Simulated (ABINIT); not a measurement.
# BaMg2Sb2 (P-3m1): a self-consistent loop beyond G0W0, cycle by cycle, part 2 of 2

How far does self-consistency move the gap of BaMg2Sb2 (P-3m1)?

ABINIT 10.8.3; LDA and many-body steps on it, plane waves. Known limits of the many-body steps: not at the basis limit; no spin-orbit coupling; coarse k mesh.

So far. Step 5 (evGW0, cycle 1): Against G0W0 in ABINIT (3×3×1 mesh, 143 bands, screening to 106.1 eV, Godby-Needs plasmon pole), the gap moves by +0.080 eV. This first cycle still uses the starting levels; it takes the full correction, at all points of the mesh, and its linearised value is 1.354 eV. Step 6 (evGW0, cycle 2): Against the cycle before, the gap moves by −0.037 eV.

## 7. evGW0, cycle 3

Level of this step: evGW0 on LDA, plane waves, norm-conserving pseudopotentials (ABINIT).

run.abi reads:

```
acell 3*1.0 Angstrom
rprim 
  4.770000000028 -0.000000000006 0.000000000000
  -2.385000000008 4.130941176079 0.000000000000
  0.000000000000 0.000000000000 8.100000000000
ntypat 3
znucl 56 12 51
natom 5
typat 1 2 2 3 3
xred 
  0.000000000000 0.000000000000 0.000000000000
  0.333333333333 0.666666666667 0.624700000000
  0.666666666667 0.333333333333 0.375300000000
  0.333333333333 0.666666666667 0.268000000000
  0.666666666667 0.333333333333 0.732000000000
pp_dirpath "pseudos"
pseudos "Ba.upf, Mg.upf, Sb.upf"
ecut 40
ngkpt 3 3 1
nshiftk 1
shiftk 0 0 0
kptopt 1
chksymbreak 0
istwfk *1
occopt 1
irdwfk 1
optdriver 4
nband 143
gwcalctyp 10
ecutsigx 40
symsigma 1
nkptgw 3
kptgw 
  0.0000000000 0.0000000000 0.0000000000
  0.3333333333 0.0000000000 0.0000000000
  0.3333333333 0.3333333333 0.0000000000
bdgw 
  31 43
  31 43
  31 43
ecuteps 3.9
irdscr 1
ppmodel 1
irdqps 1
indata_prefix "in"
outdata_prefix "out"
tmpdata_prefix "tmp"
```

The run is started by

```bash
> OMP_NUM_THREADS=1 mpirun -n 4 abinit run.abi > log
```

Numbers of over 12 decimals in the logs are rounded to 6 here.

Output:

```text
.Version 10.8.3 of ABINIT. v10.8.2 released Aug 2026.

 Symmetries : space group P-3 m 1 (#164); Bravais hP (primitive hexag.)
[... echo of the input left out ...]
== DATASET  1 ==================================================================
-   mpi_nproc: 4, omp_nthreads: 1 (-1 if OMP is not activated)

--- !DatasetInfo
iteration_state: {dtset: 1, }
dimensions: {natom: 5, nkpt: 3, mband: 143, nsppol: 1, nspinor: 1, nspden: 1, mpw: 13038, }
cutoff_energies: {ecut:  40.0, pawecutdg:  -1.0, }
[...]
Convergence of QP corrections
 >>>>> For spin  1 <<<<<
.  kptgw no:  1; Maximum DeltaE = (   0.000   0.000) for band index:  1
.  kptgw no:  2; Maximum DeltaE = (   0.000   0.000) for band index:  1
.  kptgw no:  3; Maximum DeltaE = (   0.000   0.000) for band index:  1

== END DATASET(S) ==============================================================
================================================================================

 -outvars: echo values of variables after computation  --------
           etotal      0.0000000000E+00
            nband         143
             nkpt           3
          spgroup         164
 [... the other variables as echoed above ...]

 Calculation completed.
```

The job ended after 1.9 min (4 MPI ranks of Intel Xeon Platinum 8259CL at 2.50GHz (Skylake/Cascade Lake), shared host; peak memory 1.7 GiB).

This step gave:

| Property | Result |
| --- | --- |
| quasiparticle gap on the points computed | 1.400 eV |
| gap of the density functional on the mesh | 1.039 eV |
| k of the valence top | 0, 0, 0 |
| k of the conduction bottom | 0.3333, 0, 0 |
| least direct quasiparticle gap on the computed points | 2.008 eV |

Against the cycle before, the gap moves by +0.003 eV.

## 8. Screening, 3×3×1 mesh, 143 bands, screening to 106.1 eV

This step: RPA screening on LDA, plane waves, norm-conserving pseudopotentials.

Changes to run.abi since step 7:

```diff
@@ -26,20 +26,13 @@
 irdwfk 1
-optdriver 4
+optdriver 3
 nband 143
+ecuteps 3.9
+inclvkb 2
+awtr 1
+symchi 1
 gwcalctyp 10
-ecutsigx 40
-symsigma 1
-nkptgw 3
-kptgw 
-  0.0000000000 0.0000000000 0.0000000000
-  0.3333333333 0.0000000000 0.0000000000
-  0.3333333333 0.3333333333 0.0000000000
-bdgw 
-  31 43
-  31 43
-  31 43
-ecuteps 3.9
-irdscr 1
-ppmodel 1
-irdqps 1
+mbpt_sciss 0.499 eV
+nqptdm 1
+qptdm 
+  0 0 0
 indata_prefix "in"
```

Output:

```text
.Version 10.8.3 of ABINIT. v10.8.2 released Aug 2026.

 Symmetries : space group P-3 m 1 (#164); Bravais hP (primitive hexag.)
[... echo of the input left out ...]
== DATASET  1 ==================================================================
-   mpi_nproc: 4, omp_nthreads: 1 (-1 if OMP is not activated)

--- !DatasetInfo
iteration_state: {dtset: 1, }
dimensions: {natom: 5, nkpt: 3, mband: 143, nsppol: 1, nspinor: 1, nspden: 1, mpw: 13038, }
cutoff_energies: {ecut:  40.0, pawecutdg:  -1.0, }
electrons: {nelect:   7.60000000E+01, charge:   0.00000000E+00, occopt:   1.00000000E+00, tsmear:   1.00000000E-02, }

 SCREENING: Calculation of the susceptibility and dielectric matrices

 Based on a program developped by R.W. Godby, V. Olevano, G. Onida, and L. Reining.
 Incorporated in ABINIT by V. Olevano, G.-M. Rignanese, and M. Torrent.
.Using double precision arithmetic ; gwpc =  8

[... cell and pseudopotentials left out ...]
--------------------------------------------------------------------------------

 ==== K-mesh for the wavefunctions ====
 Number of points in the irreducible wedge :     3
[... list of points left out ...]
 Together with 12 symmetry operations and time-reversal symmetry
 yields     9 points in the full Brillouin Zone.

 ==== Q-mesh for the screening function ====
 Number of points in the irreducible wedge :     3
[... list of points left out ...]
 Together with 12 symmetry operations and time-reversal symmetry
 yields     9 points in the full Brillouin Zone.

 setmesh: FFT mesh size selected  =    30x   30x   60
          total number of points  =        54000

 vcoul_init : cutoff-mode = AUXILIARY_FUNCTION
 q-points for optical limit:   1
     1)      0.000010    0.000020    0.000030

 Dielectric matrix will be calculated only for some
 selected q points provided by the user through the input variables
 nqptdm and qptdm

- screening: taking advantage of time-reversal symmetry
- Maximum band index for partially occupied states nbvw = 38
- Remaining bands to be divided among processors   nbcw = 105
- Number of bands treated by each node ~26

 rdqps: reading QP wavefunctions of the previous step
        looking for file in_QPS
 file not found, 1st iteration initialized with KS eigenelements

 screening : performing a first self-consistency
 update of the energies in W by a scissor operator
 applying a scissor operator of [eV] :   0.499

 Number of electrons calculated from density =   76.0000; Expected =   76.0000
 average of density, n =  0.070561
 r_s =    1.5012
 omega_plasma =   25.6235 [eV]

 calculating chi0 at frequencies [eV] :
  1    0.000000E+00    0.000000E+00
  2    0.000000E+00    2.562347E+01

--------------------------------------------------------------------------------
  q-point number  1        q = ( 0.000000, 0.000000, 0.000000) [r.l.u.]
--------------------------------------------------------------------------------
[... chi0 elements left out ...]
 For q-point:  0.000010 0.000020 0.000030
  dielectric constant =  15.5195
  dielectric constant without local fields =  17.3781

  Average fulfillment of the sum rule on Im[epsilon] for q-point    1 :     42.10  [%]
[... wings left out ...]
== END DATASET(S) ==============================================================
================================================================================

 -outvars: echo values of variables after computation  --------
           etotal      0.0000000000E+00
            nband         143
             nkpt           3
          spgroup         164
 [... the other variables as echoed above ...]

 Calculation completed.
```

Elapsed: 53 s, on 4 MPI ranks; peak memory 1.4 GiB.

Numbers from this step:

```yaml
eps_infinity_with_local_fields_on_this_mesh_along_the_program_s_q_direction: 15.52
the_same_without_local_fields: 17.38
plasma_frequency: 25.62 eV
plane_waves_in_the_screening_matrix: 379
```

This screening uses the functional's bands under a rigid shift, the mean opening of the cycle before.

## 9. Screening, 3×3×1 mesh, 143 bands, screening to 106.1 eV

This step: RPA screening on LDA from quasiparticle energies, plane waves, norm-conserving pseudopotentials.

Changes to run.abi since step 8:

```diff
@@ -32,7 +32,8 @@
 symchi 1
+irdqps 1
 gwcalctyp 10
-mbpt_sciss 0.499 eV
-nqptdm 1
+nqptdm 2
 qptdm 
-  0 0 0
+  0.3333333333 0.0000000000 0.0000000000
+  0.3333333333 0.3333333333 0.0000000000
 indata_prefix "in"
```

mrgscr.stdin reads:

```
2
merged
q0_SCR
out_SCR
1
```

The run is started by

```bash
> OMP_NUM_THREADS=1 mpirun -n 4 abinit run.abi > log; mrgscr < mrgscr.stdin
```

Output:

```text
.Version 10.8.3 of ABINIT. v10.8.2 released Aug 2026.

 Symmetries : space group P-3 m 1 (#164); Bravais hP (primitive hexag.)
[... echo of the input left out ...]
== DATASET  1 ==================================================================
-   mpi_nproc: 4, omp_nthreads: 1 (-1 if OMP is not activated)

--- !DatasetInfo
iteration_state: {dtset: 1, }
dimensions: {natom: 5, nkpt: 3, mband: 143, nsppol: 1, nspinor: 1, nspden: 1, mpw: 13038, }
cutoff_energies: {ecut:  40.0, pawecutdg:  -1.0, }
[...]
q-point number  2        q = ( 0.333333, 0.333333, 0.000000) [r.l.u.]
--------------------------------------------------------------------------------
[... chi0 elements left out ...]
  Average fulfillment of the sum rule on Im[epsilon] for q-point    3 :     42.61  [%]

== END DATASET(S) ==============================================================
================================================================================

 -outvars: echo values of variables after computation  --------
           etotal      0.0000000000E+00
            nband         143
             nkpt           3
          spgroup         164
 [... the other variables as echoed above ...]

 Calculation completed.
```

Wall time 46 s (4 MPI ranks); peak memory 1.2 GiB.

This step gave:

| Property | Result |
| --- | --- |
| plasma frequency | 25.62 eV |
| plane waves in the screening matrix | 379 |

This screening reads the quasiparticle levels of the cycle before.

## 10. evGW, cycle 1

This step: evGW on LDA, plane waves, norm-conserving pseudopotentials.

Changes to run.abi since step 9:

```diff
@@ -26,14 +26,20 @@
 irdwfk 1
-optdriver 3
+optdriver 4
 nband 143
-ecuteps 3.9
-inclvkb 2
-awtr 1
-symchi 1
-irdqps 1
 gwcalctyp 10
-nqptdm 2
-qptdm 
+ecutsigx 40
+symsigma 1
+nkptgw 3
+kptgw 
+  0.0000000000 0.0000000000 0.0000000000
   0.3333333333 0.0000000000 0.0000000000
   0.3333333333 0.3333333333 0.0000000000
+bdgw 
+  31 43
+  31 43
+  31 43
+ecuteps 3.9
+irdscr 1
+ppmodel 1
+irdqps 1
 indata_prefix "in"
```

The run is started by

```bash
> OMP_NUM_THREADS=1 mpirun -n 4 abinit run.abi > log
```

Output:

```text
.Version 10.8.3 of ABINIT. v10.8.2 released Aug 2026.

 Symmetries : space group P-3 m 1 (#164); Bravais hP (primitive hexag.)
[... echo of the input left out ...]
== DATASET  1 ==================================================================
-   mpi_nproc: 4, omp_nthreads: 1 (-1 if OMP is not activated)

--- !DatasetInfo
iteration_state: {dtset: 1, }
dimensions: {natom: 5, nkpt: 3, mband: 143, nsppol: 1, nspinor: 1, nspden: 1, mpw: 13038, }
cutoff_energies: {ecut:  40.0, pawecutdg:  -1.0, }
[...]
Convergence of QP corrections
 >>>>> For spin  1 <<<<<
.  kptgw no:  1; Maximum DeltaE = (   0.000   0.000) for band index:  1
.  kptgw no:  2; Maximum DeltaE = (     NaN     NaN) for band index:  1
.  kptgw no:  3; Maximum DeltaE = (  -0.019  -0.000) for band index: 10

== END DATASET(S) ==============================================================
================================================================================

 -outvars: echo values of variables after computation  --------
           etotal      0.0000000000E+00
            nband         143
             nkpt           3
          spgroup         164
 [... the other variables as echoed above ...]

 Calculation completed.
```

The job ended after 99 s (4 MPI ranks; peak memory 1.7 GiB).

This step gave:

```yaml
quasiparticle_gap_on_the_points_computed: 1.471 eV
gap_of_the_density_functional_on_the_mesh: 1.039 eV
k_of_the_valence_top: 0, 0, 0
k_of_the_conduction_bottom: 0.3333, 0, 0
least_direct_quasiparticle_gap_on_the_computed_points: 2.076 eV
```

Against G0W0 in ABINIT (3×3×1 mesh, 143 bands, screening to 106.1 eV, Godby-Needs plasmon pole), the gap moves by +0.117 eV.

## 11. Screening, 3×3×1 mesh, 143 bands, screening to 106.1 eV

This step: RPA screening on LDA, plane waves, norm-conserving pseudopotentials.

Changes to run.abi since step 10:

```diff
@@ -26,20 +26,13 @@
 irdwfk 1
-optdriver 4
+optdriver 3
 nband 143
+ecuteps 3.9
+inclvkb 2
+awtr 1
+symchi 1
 gwcalctyp 10
-ecutsigx 40
-symsigma 1
-nkptgw 3
-kptgw 
-  0.0000000000 0.0000000000 0.0000000000
-  0.3333333333 0.0000000000 0.0000000000
-  0.3333333333 0.3333333333 0.0000000000
-bdgw 
-  31 43
-  31 43
-  31 43
-ecuteps 3.9
-irdscr 1
-ppmodel 1
-irdqps 1
+mbpt_sciss 0.571 eV
+nqptdm 1
+qptdm 
+  0 0 0
 indata_prefix "in"
```

Output:

```text
.Version 10.8.3 of ABINIT. v10.8.2 released Aug 2026.

 Symmetries : space group P-3 m 1 (#164); Bravais hP (primitive hexag.)
[... echo of the input left out ...]
== DATASET  1 ==================================================================
-   mpi_nproc: 4, omp_nthreads: 1 (-1 if OMP is not activated)

--- !DatasetInfo
iteration_state: {dtset: 1, }
dimensions: {natom: 5, nkpt: 3, mband: 143, nsppol: 1, nspinor: 1, nspden: 1, mpw: 13038, }
cutoff_energies: {ecut:  40.0, pawecutdg:  -1.0, }
[...]
[... chi0 elements left out ...]
 For q-point:  0.000010 0.000020 0.000030
  dielectric constant =  15.1723
  dielectric constant without local fields =  16.9707

  Average fulfillment of the sum rule on Im[epsilon] for q-point    1 :     42.26  [%]
[... wings left out ...]
== END DATASET(S) ==============================================================
================================================================================

 -outvars: echo values of variables after computation  --------
           etotal      0.0000000000E+00
            nband         143
             nkpt           3
          spgroup         164
 [... the other variables as echoed above ...]

 Calculation completed.
```

Wall time 54 s (4 MPI ranks); peak memory 1.4 GiB; 3.6 min of CPU time.

This step gave:

- ε∞ with local fields, on this mesh, along the program's q direction: 15.17
- the same without local fields: 16.97
- plasma frequency: 25.62 eV
- plane waves in the screening matrix: 379

This screening uses the functional's bands under a rigid shift, the mean opening of the cycle before.

## 12. Screening, 3×3×1 mesh, 143 bands, screening to 106.1 eV

This step: RPA screening on LDA from quasiparticle energies, plane waves, norm-conserving pseudopotentials.

Changes to run.abi since step 11:

```diff
@@ -32,7 +32,8 @@
 symchi 1
+irdqps 1
 gwcalctyp 10
-mbpt_sciss 0.571 eV
-nqptdm 1
+nqptdm 2
 qptdm 
-  0 0 0
+  0.3333333333 0.0000000000 0.0000000000
+  0.3333333333 0.3333333333 0.0000000000
 indata_prefix "in"
```

mrgscr.stdin is that of step 9.

The run is started by

```bash
> OMP_NUM_THREADS=1 mpirun -n 4 abinit run.abi > log; mrgscr < mrgscr.stdin
```

Output:

```text
.Version 10.8.3 of ABINIT. v10.8.2 released Aug 2026.

 Symmetries : space group P-3 m 1 (#164); Bravais hP (primitive hexag.)
[... echo of the input left out ...]
== DATASET  1 ==================================================================
-   mpi_nproc: 4, omp_nthreads: 1 (-1 if OMP is not activated)

--- !DatasetInfo
iteration_state: {dtset: 1, }
dimensions: {natom: 5, nkpt: 3, mband: 143, nsppol: 1, nspinor: 1, nspden: 1, mpw: 13038, }
cutoff_energies: {ecut:  40.0, pawecutdg:  -1.0, }
[...]
q-point number  2        q = ( 0.333333, 0.333333, 0.000000) [r.l.u.]
--------------------------------------------------------------------------------
[... chi0 elements left out ...]
  Average fulfillment of the sum rule on Im[epsilon] for q-point    3 :     42.70  [%]

== END DATASET(S) ==============================================================
================================================================================

 -outvars: echo values of variables after computation  --------
           etotal      0.0000000000E+00
            nband         143
             nkpt           3
          spgroup         164
 [... the other variables as echoed above ...]

 Calculation completed.
```

Elapsed: 45 s, on 4 MPI ranks; peak memory 1.2 GiB; 3 min of CPU time.

Numbers from this step:

| Quantity | Value |
| --- | --- |
| plasma frequency | 25.62 eV |
| plane waves in the screening matrix | 379 |

This screening reads the quasiparticle levels of the cycle before.

## 13. evGW, cycle 2

This step: evGW on LDA, plane waves, norm-conserving pseudopotentials.

Changes to run.abi since step 12:

```diff
@@ -26,14 +26,20 @@
 irdwfk 1
-optdriver 3
+optdriver 4
 nband 143
-ecuteps 3.9
-inclvkb 2
-awtr 1
-symchi 1
-irdqps 1
 gwcalctyp 10
-nqptdm 2
-qptdm 
+ecutsigx 40
+symsigma 1
+nkptgw 3
+kptgw 
+  0.0000000000 0.0000000000 0.0000000000
   0.3333333333 0.0000000000 0.0000000000
   0.3333333333 0.3333333333 0.0000000000
+bdgw 
+  31 43
+  31 43
+  31 43
+ecuteps 3.9
+irdscr 1
+ppmodel 1
+irdqps 1
 indata_prefix "in"
```

The run is started by

```bash
> OMP_NUM_THREADS=1 mpirun -n 4 abinit run.abi > log
```

Output:

```text
.Version 10.8.3 of ABINIT. v10.8.2 released Aug 2026.

 Symmetries : space group P-3 m 1 (#164); Bravais hP (primitive hexag.)
[... echo of the input left out ...]
== DATASET  1 ==================================================================
-   mpi_nproc: 4, omp_nthreads: 1 (-1 if OMP is not activated)

--- !DatasetInfo
iteration_state: {dtset: 1, }
dimensions: {natom: 5, nkpt: 3, mband: 143, nsppol: 1, nspinor: 1, nspden: 1, mpw: 13038, }
cutoff_energies: {ecut:  40.0, pawecutdg:  -1.0, }
[...]
Convergence of QP corrections
 >>>>> For spin  1 <<<<<
.  kptgw no:  1; Maximum DeltaE = (   0.000   0.000) for band index:  2
.  kptgw no:  2; Maximum DeltaE = (   0.000   0.000) for band index:  2
.  kptgw no:  3; Maximum DeltaE = (   0.000   0.000) for band index:  1

== END DATASET(S) ==============================================================
================================================================================

 -outvars: echo values of variables after computation  --------
           etotal      0.0000000000E+00
            nband         143
             nkpt           3
          spgroup         164
 [... the other variables as echoed above ...]

 Calculation completed.
```

Run time: 1.8 min. Hardware: 4 MPI ranks; peak memory 1.7 GiB.

Numbers from this step:

```yaml
quasiparticle_gap_on_the_points_computed: 1.474 eV
gap_of_the_density_functional_on_the_mesh: 1.039 eV
k_of_the_valence_top: 0, 0, 0
k_of_the_conduction_bottom: 0.3333, 0, 0
least_direct_quasiparticle_gap_on_the_computed_points: 2.078 eV
```

Against the cycle before, the gap moves by +0.003 eV.

## 14. The runs together

Times are wall times on 4 MPI ranks of Intel Xeon Platinum 8259CL at 2.50GHz (Skylake/Cascade Lake), shared host, good to a factor of about two. A run's time includes the screening step that it read.

```
           run   mesh  bands  screening cutoff (eV)  DFT gap (eV)  gap on the mesh (eV)  direct (eV)  ε∞ used     time
          G0W0  3×3×1    143                  106.1         1.039                 1.354        1.953    18.61  2.2 min
evGW0, cycle 1  3×3×1    143                  106.1         1.039                 1.434        2.082    18.61  3.4 min
evGW0, cycle 2  3×3×1    143                  106.1         1.039                 1.397        1.996    18.61  3.7 min
evGW0, cycle 3  3×3×1    143                  106.1         1.039                 1.400        2.008    18.61  3.5 min
 evGW, cycle 1  3×3×1    143                  106.1         1.039                 1.471        2.076    15.52  3.3 min
 evGW, cycle 2  3×3×1    143                  106.1         1.039                 1.474        2.078    15.17  3.4 min
```

## 15. Outcome

- G0W0: 1.354 eV
- evGW0, cycle 1: 1.434 eV
- evGW0, cycle 2: 1.397 eV
- evGW0, cycle 3: 1.400 eV
- evGW, cycle 1: 1.471 eV
- evGW, cycle 2: 1.474 eV
- known limits: not at the basis limit; no spin-orbit coupling; coarse k mesh

What this shows: Only the bands that the input lists are updated; the others, empty or deep, keep the functional's energies or take a rigid shift. The evGW loop starts from the last levels of evGW0, so its cycles and time come on top of those. evGW0 ends at 1.40 eV, +0.05 eV from G0W0, after 3 cycles that took 5.7 min beside the first screening; the last moved the gap by 0.003 eV. evGW ends at 1.47 eV, +0.12 eV from G0W0, after 2 cycles that took 6.7 min beside the first screening; the last moved the gap by 0.003 eV. The first cycle of evGW0 takes the full correction, without the factor Z, so it overshoots the one-shot value. Bands and cutoff are finite, so the gap is not at the basis limit. The miss can reach some tenths of an eV and take either sign; the mesh is an error of its own. In the G0W0 runs levels were corrected at 2 k points alone, so a gap called «on the mesh» is the least over those, and an edge elsewhere would be missed. A denser mesh or path gives a starting gap of 0.78 eV: the GW mesh misses a band edge, so its gaps are not the fundamental one. The 3×3×1 mesh is coarse for this cell, which bears on the long-range parts of exchange and screening. In the updated screening the q = 0 part is built from Kohn-Sham bands under a rigid shift, the other q from the quasiparticle levels. The many-body steps are scalar-relativistic: spin-orbit coupling is not in them.

[Paths, hosts, dates, memory and timing lines, banners, echoed tables and standing remarks are left out of the program output.]

[Logs are printed without paths, hosts, clocks, repeated set-up lines and the standing remarks that a program may print on its own settings, such as how far it seeks lower states.]

[Runs of the session that timed out or met a known fault of the program may be left out.]

[Hosts, paths, dates, database ids (printed as entryN), source tags and the programs' standing remarks are cut or masked in the printed files.]

[G0W0 gaps are taken among the corrected bands and points alone; a level outside them can change the order at an edge.]

[Where the unnamed code stands beside ABINIT at settings called matched, ABINIT's density can come from a denser mesh and the files from another edition; pairs whose starting gaps differed by over 0.03 eV were left out, so agreement reads better than it is.]
